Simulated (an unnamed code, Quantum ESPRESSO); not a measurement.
**Monolayer InSe: surface electronic structure**

Aim: the bands that angle-resolved photoemission would see on monolayer InSe, and the vacuum level.

What experiments report for this system:
- Band energy, depth of valence band inversion: VBM (along Gamma-K) above the upper valence band at Gamma: 50 meV (micro-ARPES; exfoliated monolayer under graphene; 100 K; Noisy data; graphene-covered monolayer; inversion depth small compared with its uncertainty). “Indirect to direct gap crossover in two-dimensional InSe revealed by ARPES”, 2019, arxiv:1901.06943.

Main program and level: the unnamed code and Quantum ESPRESSO 7.5; DFT, PBEsol, plane-wave PAW, default files, scalar-relativistic, in the first sound run; inputs show where later runs differ.

## (1) Starting point

The cell holds 4 atoms: 2 Se and 2 In. Cell: a = 4.000 Å, b = 4.000 Å, c = 20.358 Å, α = 90.0°, β = 90.0°, γ = 120.0°. It derives from InSe. How the cell was made: sheets cut from a layered crystal; 1 sheet. Regions: L1, 1 atom (1 Se); L2, 1 atom (1 In); L3, 1 atom (1 In); rest, 1 atom (1 Se). Vacuum lies along c.

## (2) Bands by layer

The main run: bands along the zone's path, the projected DOS and the planar potential.

The input, input.yaml:

```yaml
crystal:
  lattice:
    - [3.9999999999, 0.0, 0.0]
    - [-2.0, 3.4641016151, 0.0]
    - [0.0, 0.0, 20.357712]
  atoms:
    - { symbol: Se, position: [0.3333333333, 0.6666666667, 0.6301631749] }
    - { symbol: In, position: [0.6666666667, 0.3333333333, 0.5676681038] }
    - { symbol: In, position: [0.6666666667, 0.3333333333, 0.4323987051] }
    - { symbol: Se, position: [0.3333333333, 0.6666666667, 0.3699358502] }
kpoints:
  mp_grid: { grid: [6, 6, 1] }
scf:
  occupations: { method: fermi_dirac, width: 0.02 }
  n_extra_bands: 8
hamiltonian:
  xc: pbesol
  pseudopotentials: { kind: paw }
output:
  forces: true
  write_potential: true
  volumetric_format: []
  efg: { contact_densities: true }
  dos:
    projected: true
    de: 0.05
    e_range: [-30, 12]
    method: { smearing: { sigma: 0.12, scheme: gaussian } }
  eigenstates:
    kpoints:
      - [0.33333333, 0.33333333, 0.0]
      - [0.31666667, 0.31666667, 0.0]
      - [0.3, 0.3, 0.0]
      - [0.28333333, 0.28333333, 0.0]
      - [0.26666667, 0.26666667, 0.0]
      - [0.25, 0.25, 0.0]
      # [... 40 more points ...]
      - [0.36666667, 0.26666667, 0.0]
      - [0.35, 0.3, 0.0]
    e_range: [-8.0, 6.0]
    unfold:
      supercell_matrix: [[1, 0, 0], [0, 1, 0], [0, 0, 1]]
      layers:
        axis: 3
        edges: [0.17345, 0.435758, 0.435858, 0.564046, 0.564146, 0.826649]
```

Started as:

```
dft run input.yaml --threads 8 --pin off --max-ram 14336MiB --backend cpu --events-out ev --progress --plain --runs-dir out
```

Numbers of over 12 decimals in the logs are rounded to 6 here.

The log of the run:

```text
Warning: the atoms were moved onto the symmetric positions of the space group found under crystal.symmetry.tolerance 1.0e-5 (fractional; no operation is sought that the atoms, as they stand in a round, miss by more than twice it, and no atom is moved by as much as it), and the run uses the moved positions. Before a round's move an operation carried an atom to 3.28e-4 Å from where it should land, the largest such dist [...]
scf.n_extra_bands = 8 over 29 filled bands (N_el = 58.0): the run solves 37 bands
In: output.efg is read without spin–orbit coupling, which moves field gradients at and beside such atoms by some per cent and up to a factor of two; PAW files take it under magnetization.noncollinear and magnetization.spin_orbit
Engine: dft, aarch64-unknown-linux-gnu
Pseudopotentials: kind: paw
Pseudopotential: Se, paw, valence charge 16, recommended cutoff 420 eV (normal), Se.paw
Pseudopotential: In, paw, valence charge 13, recommended cutoff 420 eV (normal), In.paw
Functional definition: PBEsol
  exchange = pbesol_x
  correlation = pbesol_c
Crystal: 4 atoms, lattice volume = 282.085 Å³
Basis set: ecut = 420 eV, 5553 PW (Γ), exchange–correlation on 54×54×288 points (8 copies of the dense FFT grid, shifted against one another)
Bands: 37, of which v1, the nominal top of the filled ones, is band 29 counted from 1 (28 counted from 0)
Symmetry: 12 space group operations
Space group: P-6m2 (ITA 187), of the structure as read, at distance tolerance 6.6e-5 Å
k-points: 7 of 36 (time reversal used)
Non-local potential: Se, projectors of the file, l = 0: 2, l = 1: 2, l = 2: 3, l = 3: 1
Non-local potential: In, projectors of the file, l = 0: 2, l = 1: 2, l = 2: 2, l = 3: 2
PAW form: soft (Blöchl's): semilocal exchange-correlation on the pseudo side does not see the compensation charge
PAW frozen core: Se, regenerated for the run's functional, and the local potential with it (the file was generated under x = pbe(κ = 0.804, μ = 0.219515), c = pbe(β = 0.066725))
PAW frozen core: In, regenerated for the run's functional, and the local potential with it (the file was generated under x = pbe(κ = 0.804, μ = 0.219515), c = pbe(β = 0.066725))
PAW one-centre angular grid: Se, 590 points (default); XC on 64 Gauss nodes
PAW one-centre angular grid: In, 590 points (default); XC on 64 Gauss nodes
Initial density: superposition of atomic densities (neutral atoms: chi_scale 0, normalization atom), corrected by the library's trained network
Initial wavefunctions: pseudopotential atomic-orbital guess
Functional: x = pbesol(κ = 0.804, μ = 0.123457), c = pbesol(β = 0.046)
SCF iter   1: F=—  HF=-21901.118923 eV  |F-HF|=—  |Δ(HF+E_count)|=         —  Δρ=3.00e-3  dr2=5.90e-2  ethr=1.77e-3  ⟨swp⟩=8.0  Hψ=1242  notcnv=0
preconditioner: auto → Resta (q_TF=auto, 2.096 Å⁻¹)  ε∞=1.9  [insulator: Δε(μ)=1.616 eV  Ē_g=14.511 eV  σ=0.020 eV  W_gap=1.00  n_scr=54 (ndim 8)  ℏωp=13.6 eV  f_vac=0.587  D(μ)=0.00/eV (n_scr^D=0)  ε∞_Penn≈1.9  vacuum switching on, ρ_ref=1.5e-2 e/Å³]
SCF iter   2: F=—  HF=-21901.108743 eV  |F-HF|=—  |Δ(HF+E_count)|=   1.02e-2  Δρ=1.17e-3  dr2=1.43e-2  ethr=1.02e-4  ⟨swp⟩=3.0  Hψ=415  notcnv=0  defer=18
SCF iter   3: F=—  HF=-21901.106465 eV  |F-HF|=—  |Δ(HF+E_count)|=   2.28e-3  Δρ=5.34e-4  dr2=1.03e-3  ethr=2.47e-5  ⟨swp⟩=3.0  Hψ=334  notcnv=0  defer=18
SCF iter   4: F=—  HF=-21901.106565 eV  |F-HF|=—  |Δ(HF+E_count)|=   9.96e-5  Δρ=1.95e-4  dr2=9.85e-5  ethr=1.77e-6  ⟨swp⟩=3.0  Hψ=386  notcnv=0  defer=18
SCF iter   5: F=—  HF=-21901.106682 eV  |F-HF|=—  |Δ(HF+E_count)|=   1.17e-4  Δρ=4.67e-5  dr2=7.86e-6  ethr=1.70e-7  ⟨swp⟩=2.4  Hψ=388  notcnv=0  defer=18
SCF iter   6: F=—  HF=-21901.106683 eV  |F-HF|=—  |Δ(HF+E_count)|=   1.12e-6  Δρ=9.73e-6  dr2=3.26e-7  ethr=1.36e-8  ⟨swp⟩=2.0  Hψ=379  notcnv=0  defer=18
SCF iter   7: F=-21901.106684 eV  HF=-21901.106684 eV  |F-HF|=1.72e-8  |Δ(HF+E_count)|=   3.32e-7  Δρ=3.06e-6  dr2=3.50e-8  ethr=1.72e-10  ⟨swp⟩=17.3  Hψ=2158  notcnv=0
SCF 1 converged in 7 iterations: F = -21901.106684 eV  dr2 = 3.50e-8
  greatest PAW one-centre occupation: 1.000 electrons in one spin orbital (limit 2), on the Se atom at site 3 (counted from 0), in its partial waves of l = 2
NSCF: frozen V_eff on 48 k-points
WARN: The input density's exchange-correlation potential varies sharply where the density is thin. Do not read a vacuum level from v_tot or v_xc, or from such a field of the output density. On a cell that repeats whose density bears no net charge and no dipole along the vacuum's axis use v_es (v_loc + v_h of the components); under efield.dipole_correction with no amplitude use v_es + v_field, which holds any external [...]
SCF converged after 7 iterations
Free energy (F): -21901.106684 eV
Harris-Foulkes:  -21901.106684 eV  (|F-HF|=1.72e-8)
Internal energy: -21901.106684 eV  (E = F + TS)
E sigma→0 (E₀):  -21901.106684 eV
Fermi energy:    -0.025234 eV
--- Per-component energies (eV) ---
  E_band       = -1339.859653
  E_kinetic    = 723.545995
  E_local      = -36775.625329  (includes V_loc(G=0)·N_el)
  E_nonlocal   = -448.541883
  E_hartree    = 17863.098001
  E_xc         = -632.879015
  E_vxc        = -394.925455  (∫ρ·V_xc dr)
  E_paw        = -11904.106842  (= ΣΔE_a)
  E_vpaw       = -170.487419  (= ΣTr[D̂ρ^β])
  E_aug_tail   = -0.001153  (compensation charges beyond the density's cutoff)
  E_ewald      = 9270.914837
  E_core_change = 2.488706  (= ΣΔE_core)
  E_smearing   = -0.000000  (= −TS)
  E_closure    = -0.000000  (closes the sum)
  Σ components = -21901.106684   (vs F -21901.106684, Δ=0.00e0)
--- Forces (eV/Å), atoms counted from 1 ---
  atom   1  Se     0.00000000    -0.00000000     0.06279048
  atom   2  In     0.00000000     0.00000000     0.04519660
  atom   3  In     0.00000000     0.00000000    -0.04519660
  atom   4  Se     0.00000000    -0.00000000    -0.06279048
  max |Σ_I F_I| component: 1.16e-17 eV/Å
--- PAW observables at the nuclei: V_zz in 10²¹ V/m², potentials from the cell's mean, atoms counted from 1 ---
  atom   1  Se V_zz =    -7.551106   η = 0.0000   by run symmetry: allowed
            electrostatic potential = -4701.460913 V   contact ρ = 262402.075611 e/Å³
  atom   2  In V_zz =   -11.575171   η = 0.0000   by run symmetry: allowed
            electrostatic potential = -7927.479277 V   contact ρ = 1131364.739275 e/Å³
  atom   3  In V_zz =   -11.575171   η = 0.0000   by run symmetry: allowed
            electrostatic potential = -7927.479277 V   contact ρ = 1131364.739275 e/Å³
  atom   4  Se V_zz =    -7.551106   η = 0.0000   by run symmetry: allowed
            electrostatic potential = -4701.460913 V   contact ρ = 262402.075611 e/Å³
--- Band table (eV; the first three rows and the last of 7) ---
  k-point 0: bands = [... 25 lower, -1.3517, -1.2693, -1.2693, -0.9269, 0.7660, 1.9176, 4.1836, 4.1836, ... 4 higher]
  k-point 1: bands = [... 25 lower, -2.3353, -1.6750, -1.5547, -0.8524, 1.7453, 2.5851, 3.5459, 4.4151, ... 4 higher]
  k-point 2: bands = [... 25 lower, -2.6110, -2.2133, -2.0378, -1.2156, 1.5829, 1.8392, 3.6717, 3.9469, ... 4 higher]
  k-point 6: bands = [... 25 lower, -3.7354, -2.6614, -2.1626, -1.9847, 1.6545, 2.3935, 3.1999, 4.2072, ... 4 higher]
```

Wall time 7.5 s (8 threads of Arm Neoverse V1, shared host); peak memory 0.95 GiB; 53 s of CPU time.

Reading the cycles: dr2 is the Hartree energy of the density residual (eV), the measure of convergence; HF is the Harris–Foulkes estimate of the energy, which meets the free energy F at convergence.

Numbers from this step:

| Quantity | Value |
| --- | --- |
| free energy | -21901.1067 eV |
| Fermi energy | -0.02523 eV |
| symmetry operations | 12 |
| gap on the k-mesh | 1.618 eV |
| zero of energy | valence-band maximum |
| share of occupied states in no projected shell | 0.003 of the occupied states in the window |
| ionisation potential, upper face | 5.981 eV |
| upper vacuum level less the lowest empty level (Kohn–Sham affinity) | 4.362 eV |
| ionisation potential, lower face | 5.981 eV |

A(k,E), total over k along the path and E. Zero: valence-band maximum.

Values in eV⁻¹, 12 rows by 16 columns, each cell a mean:
```
0.91 0.75 0.88 1.16 1.10 1.16 0.98 1.14 1.17 1.46 1.67 1.73 1.70 2.10 1.32 0.93
1.21 1.31 1.60 1.63 1.34 0.95 0.33 0.66 1.02 0.65 0.31 0.29 0.34 0.33 0.81 1.19
1.01 0.96 0.57 0.40 0.79 0.84 0.87 0.80 0.94 1.32 1.64 1.65 1.63 1.65 1.27 1.02
0.11 0.10 0.09 0.09 0.12 0.37 0.91 0.67 0.16 0.13 0.16 0.23 0.26 0.16 0.11 0.11
0.08 0.09 0.14 0.30 0.50 0.57 0.62 0.59 0.54 0.39 0.19 0.12 0.11 0.10 0.09 0.08
0.43 0.81 0.93 0.89 1.54 2.85 3.88 3.48 2.18 1.53 1.15 0.96 0.67 0.60 0.54 0.40
2.13 1.34 1.53 2.42 2.24 1.35 0.35 0.74 1.86 1.89 2.34 2.62 2.93 2.60 1.93 2.19
1.18 2.18 2.15 1.21 0.67 0.34 0.35 0.34 0.43 1.05 1.05 1.03 1.08 1.45 1.88 1.16
1.10 0.52 0.28 0.72 0.87 0.74 0.68 0.71 0.82 0.87 0.42 0.24 0.19 0.21 0.51 1.09
0.87 0.89 0.91 0.45 0.17 0.12 0.11 0.11 0.14 0.26 0.81 0.83 0.60 0.65 0.79 0.87
1.00 0.96 0.89 0.84 0.83 0.84 0.84 0.84 0.84 0.84 0.87 0.99 1.17 1.14 1.05 1.01
0.11 0.10 0.08 0.06 0.06 0.07 0.08 0.08 0.07 0.06 0.08 0.12 0.17 0.16 0.13 0.11
```
Columns: k along the path (Å⁻¹) from 0 to 2.48; rows upwards: E (eV) from -6.87 to 4.93.

A(k,E), top over k along the path and E. Zero: valence-band maximum.

Ten even steps from '_' (0.01 eV⁻¹) to '@' (2.07 eV⁻¹), each cell a mean:
```
____________......__..::::::::..::--====--::::::::==--..____
..............::::::..________....______..::----::..........
................::::..______..::..________________________..
::::::--------::..__::::..::::..::--::..__________..::::::::
......__________..::........__::::::::--------------::......
____________________::::....::..__________....::..__________
______________________..::..________________________________
____________________________________________________________
__________________..............____________________________
________....::::::::--**%%**==--::::::....__________________
__........____..==**%%@@%%@@@@**++==::..::::............____
==----::....--++==++==..__..--++----++++++++++++====----====
--::::::==##**====::__________..==------====++++****--::----
....--****----::..______________..::::............::==--....
--====::......____..............____..::::..........::--==--
::..________..::::......__......::::..__________________..::
__________::::..____________________::::____________________
::::::::::..__________________________..::::..____........::
................____________________..____..::::::::::::....
::::::......________..........________....::::::::::::::::::
____________________________________________________________
____________________________________________________________
```
Columns: k along the path (Å⁻¹) from 0 to 2.48; rows upwards: E (eV) from -6.87 to 4.93.

A(k,E), middle over k along the path and E. Zero: valence-band maximum.

Ten even steps from '_' (0.02 eV⁻¹) to '@' (1.05 eV⁻¹), each cell a mean:
```
::..........::::..::++**++**++----++******====--++@@**::::::
************==--==++--______::==::____..::====++==--++##****
------------==++++::..________::::__________________..::----
==++**%%@@@@##==..__....__......--++--....________..==++====
####**--....____....____..____..::::++****++++==**%%########
....________________....__....________..::----==::..____....
________________________..__________________________________
____________________________________________________________
________________....__________....__________________________
______..::------------------------------::__________________
..::====--..____....::::..::::..........--++==--------::::..
##**--....__..::......________........::::::==++====++++**##
----::..::----....______________......::::::::--------------
__..--++++--::..__________________..........::----::::::..__
..::::::....______....::::::....____..::------::::::::::::..
....__________......................____________________....
__________....______________________....____________________
____......______________________________....________________
..........--======--::......::::--====::....................
------==--------==++**********++==------====----------------
____________________________________________________________
____________________________________________________________
```
Columns: k along the path (Å⁻¹) from 0 to 2.48; rows upwards: E (eV) from -6.87 to 4.93.

Peaks of A(k,E) at the labelled points: for each region the eleven nearest the zero at most, each over 6 % of that point's highest, and the highest may be left out; weight and spread sum the levels within three half widths or 0.3 eV, so near peaks share levels. Peaks of the spectral function, the first 40 of 67 rows:

```tsv
point	weight on	E (eV)	A (1/eV)	weight near the peak	rms spread of levels (eV)
K	total	-5.53	2.221	1	0
K	total	-4.73	2.245	1	0
K	total	-3.21	2.548	2	0.172
K	total	-2.89	2.568	2	0.172
K	total	-1.81	2.473	1	0
K	total	-1.25	3.331	2	0.089
K	total	2.51	2.25	1	0
K	total	3.25	2.306	1	0
K	total	4.05	2.273	1	0
K	top	-5.53	0.757	0.337	0
K	top	-4.73	1.001	0.451	0
K	top	-3.21	1.08	0.877	0.172
K	top	-2.89	1.153	0.877	0.172
K	top	-1.81	0.944	0.382	0
K	top	-1.29	1.234	0.673	0.085
K	top	2.51	0.489	0.211	0
K	top	3.25	0.758	0.337	0
K	top	4.05	0.485	0.205	0
K	middle	-5.53	0.706	0.327	0
K	middle	-4.73	0.242	0.098	0
K	middle	-3.21	0.388	0.245	0.164
K	middle	-2.89	0.263	0.245	0.164
K	middle	-1.81	0.586	0.236	0
K	middle	-1.13	1.272	0.654	0.069
K	middle	2.51	1.271	0.578	0
K	middle	3.25	0.789	0.326	0
K	middle	4.05	1.303	0.59	0
Γ	total	-5.47	2.143	1	0
Γ	total	-3.05	2.162	1	0
Γ	total	-0.45	8.208	5	0.158
Γ	total	1.63	2.232	1	0
Γ	total	2.77	2.221	1	0
Γ	top	-5.47	0.411	0.19	0
Γ	top	-3.05	0.849	0.393	0
Γ	top	-0.45	3.89	2.291	0.147
Γ	top	1.63	0.973	0.437	0
Γ	top	2.77	0.957	0.433	0
Γ	middle	-5.47	1.32	0.62	0
Γ	middle	-3.05	0.463	0.215	0
Γ	middle	-0.45	0.427	0.419	0.195
```

The DOS has structure finer than the step of the table below, so its rows give means over 0.5 eV, whole bins alone (the curve runs from -16.0 to 6.00 eV). Peaks (eV: height): total -13.70: 34.4, -11.40: 6.76, -1.40: 7.53, 5.30: 10.2; Se 4p -2.70: 2.58, -2.20: 3.38, -1.40: 6.24, -0.80: 3.37; In 5p -2.70: 1.74, 2.70: 1.77, 4.30: 3.63, 5.30: 5.84; Se 4s -14.10: 1.39, -12.30: 1.36, -11.80: 2.53, -11.40: 4.70; In 5s -5.50: 2.45, -4.70: 1.16, 2.70: 1.07, 3.00: 1.76.

DOS against E, zero at the valence-band maximum; means over each step; values in states/eV/cell:

```tsv
E (eV)	total	Se 4p	In 5p	Se 4s	In 5s	In 4d
-15.0	0	0	0	0	0	0
-14.5	0.526	0.00252	0.00680	0.0612	9.0e-4	0.455
-14.0	18.0	0.0858	0.135	0.831	0.0366	16.9
-13.5	20.9	0.0677	0.0343	0.0639	0.0203	20.7
-13.0	0.620	9.1e-4	0.00190	0.0193	0.00731	0.590
-12.5	1.06	0.0116	0.121	0.691	0.139	0.0998
-12.0	2.19	0.0231	0.308	1.41	0.151	0.296
-11.5	4.19	0.0181	0.539	2.88	0.103	0.647
-11.0	0.529	8.8e-4	0.0633	0.372	0.00466	0.0876
-10.5	0	0	0	0	0	0
-10.0	0	0	0	0	0	0
-9.5	0	0	0	0	0	0
-9.0	0	0	0	0	0	0
-8.5	0	0	0	0	0	0
-8.0	0	0	0	0	0	0
-7.5	0	0	0	0	0	0
-7.0	0	0	0	0	0	0
-6.5	0	0	0	0	0	0
-6.0	0.152	0.0557	0.00748	0.00161	0.0855	7.2e-4
-5.5	3.35	0.979	0.377	0.184	1.78	0.0151
-5.0	1.32	0.529	0.203	0.0570	0.512	0.00486
-4.5	1.45	0.736	0.178	0.0416	0.480	0.00544
-4.0	0.858	0.430	0.0692	0.0706	0.276	0.00511
-3.5	0.471	0.250	0.0479	0.0413	0.126	0.00281
-3.0	1.61	0.914	0.412	0.0689	0.190	0.00858
-2.5	2.73	1.63	0.927	0.0462	0.0819	0.0123
-2.0	3.48	2.51	0.815	0.0418	0.0676	0.0249
-1.5	6.07	4.91	0.929	0.0631	0.0855	0.0471
-1.0	2.71	1.85	0.686	0.0158	0.126	0.0188
-0.5	2.35	1.67	0.496	0.0156	0.131	0.0169
0.0	1.44	1.03	0.259	0.00610	0.108	0.00748
0.5	0.00701	0.00526	0.00107	1.3e-5	4.6e-4	3.7e-5
1.0	0	7.4e-6	0	0	7.4e-6	0
1.5	0.0978	0.0312	0.0188	0.0149	0.0314	7.1e-5
2.0	0.250	0.0756	0.104	0.0181	0.0377	0.00110
2.5	3.20	1.07	1.11	0.171	0.674	0.0114
3.0	3.08	1.15	0.532	0.0738	1.20	0.00692
3.5	1.37	0.281	0.681	0.0659	0.290	0.00315
4.0	1.16	0.197	0.735	0.0674	0.0279	0.00285
4.5	3.34	0.545	1.94	0.158	0.220	0.00599
5.0	3.70	0.660	2.13	0.105	0.154	0.00557
5.5	3.77	0.617	2.00	0.0594	0.251	0.00440
```

[end of part 1 of 5]

[Logs are printed without paths, hosts, clocks, repeated set-up lines and the standing remarks that a program may print on its own settings, such as how far it seeks lower states.]

[Hosts, paths, dates, database ids (printed as entryN), source tags and the programs' standing remarks are cut or masked in the printed files.]

[Maps of the electrostatic potential energy from the unnamed code leave out the sawtooth potential of an applied field or a dipole correction, so their vacuum need not be flat; work functions include it.]
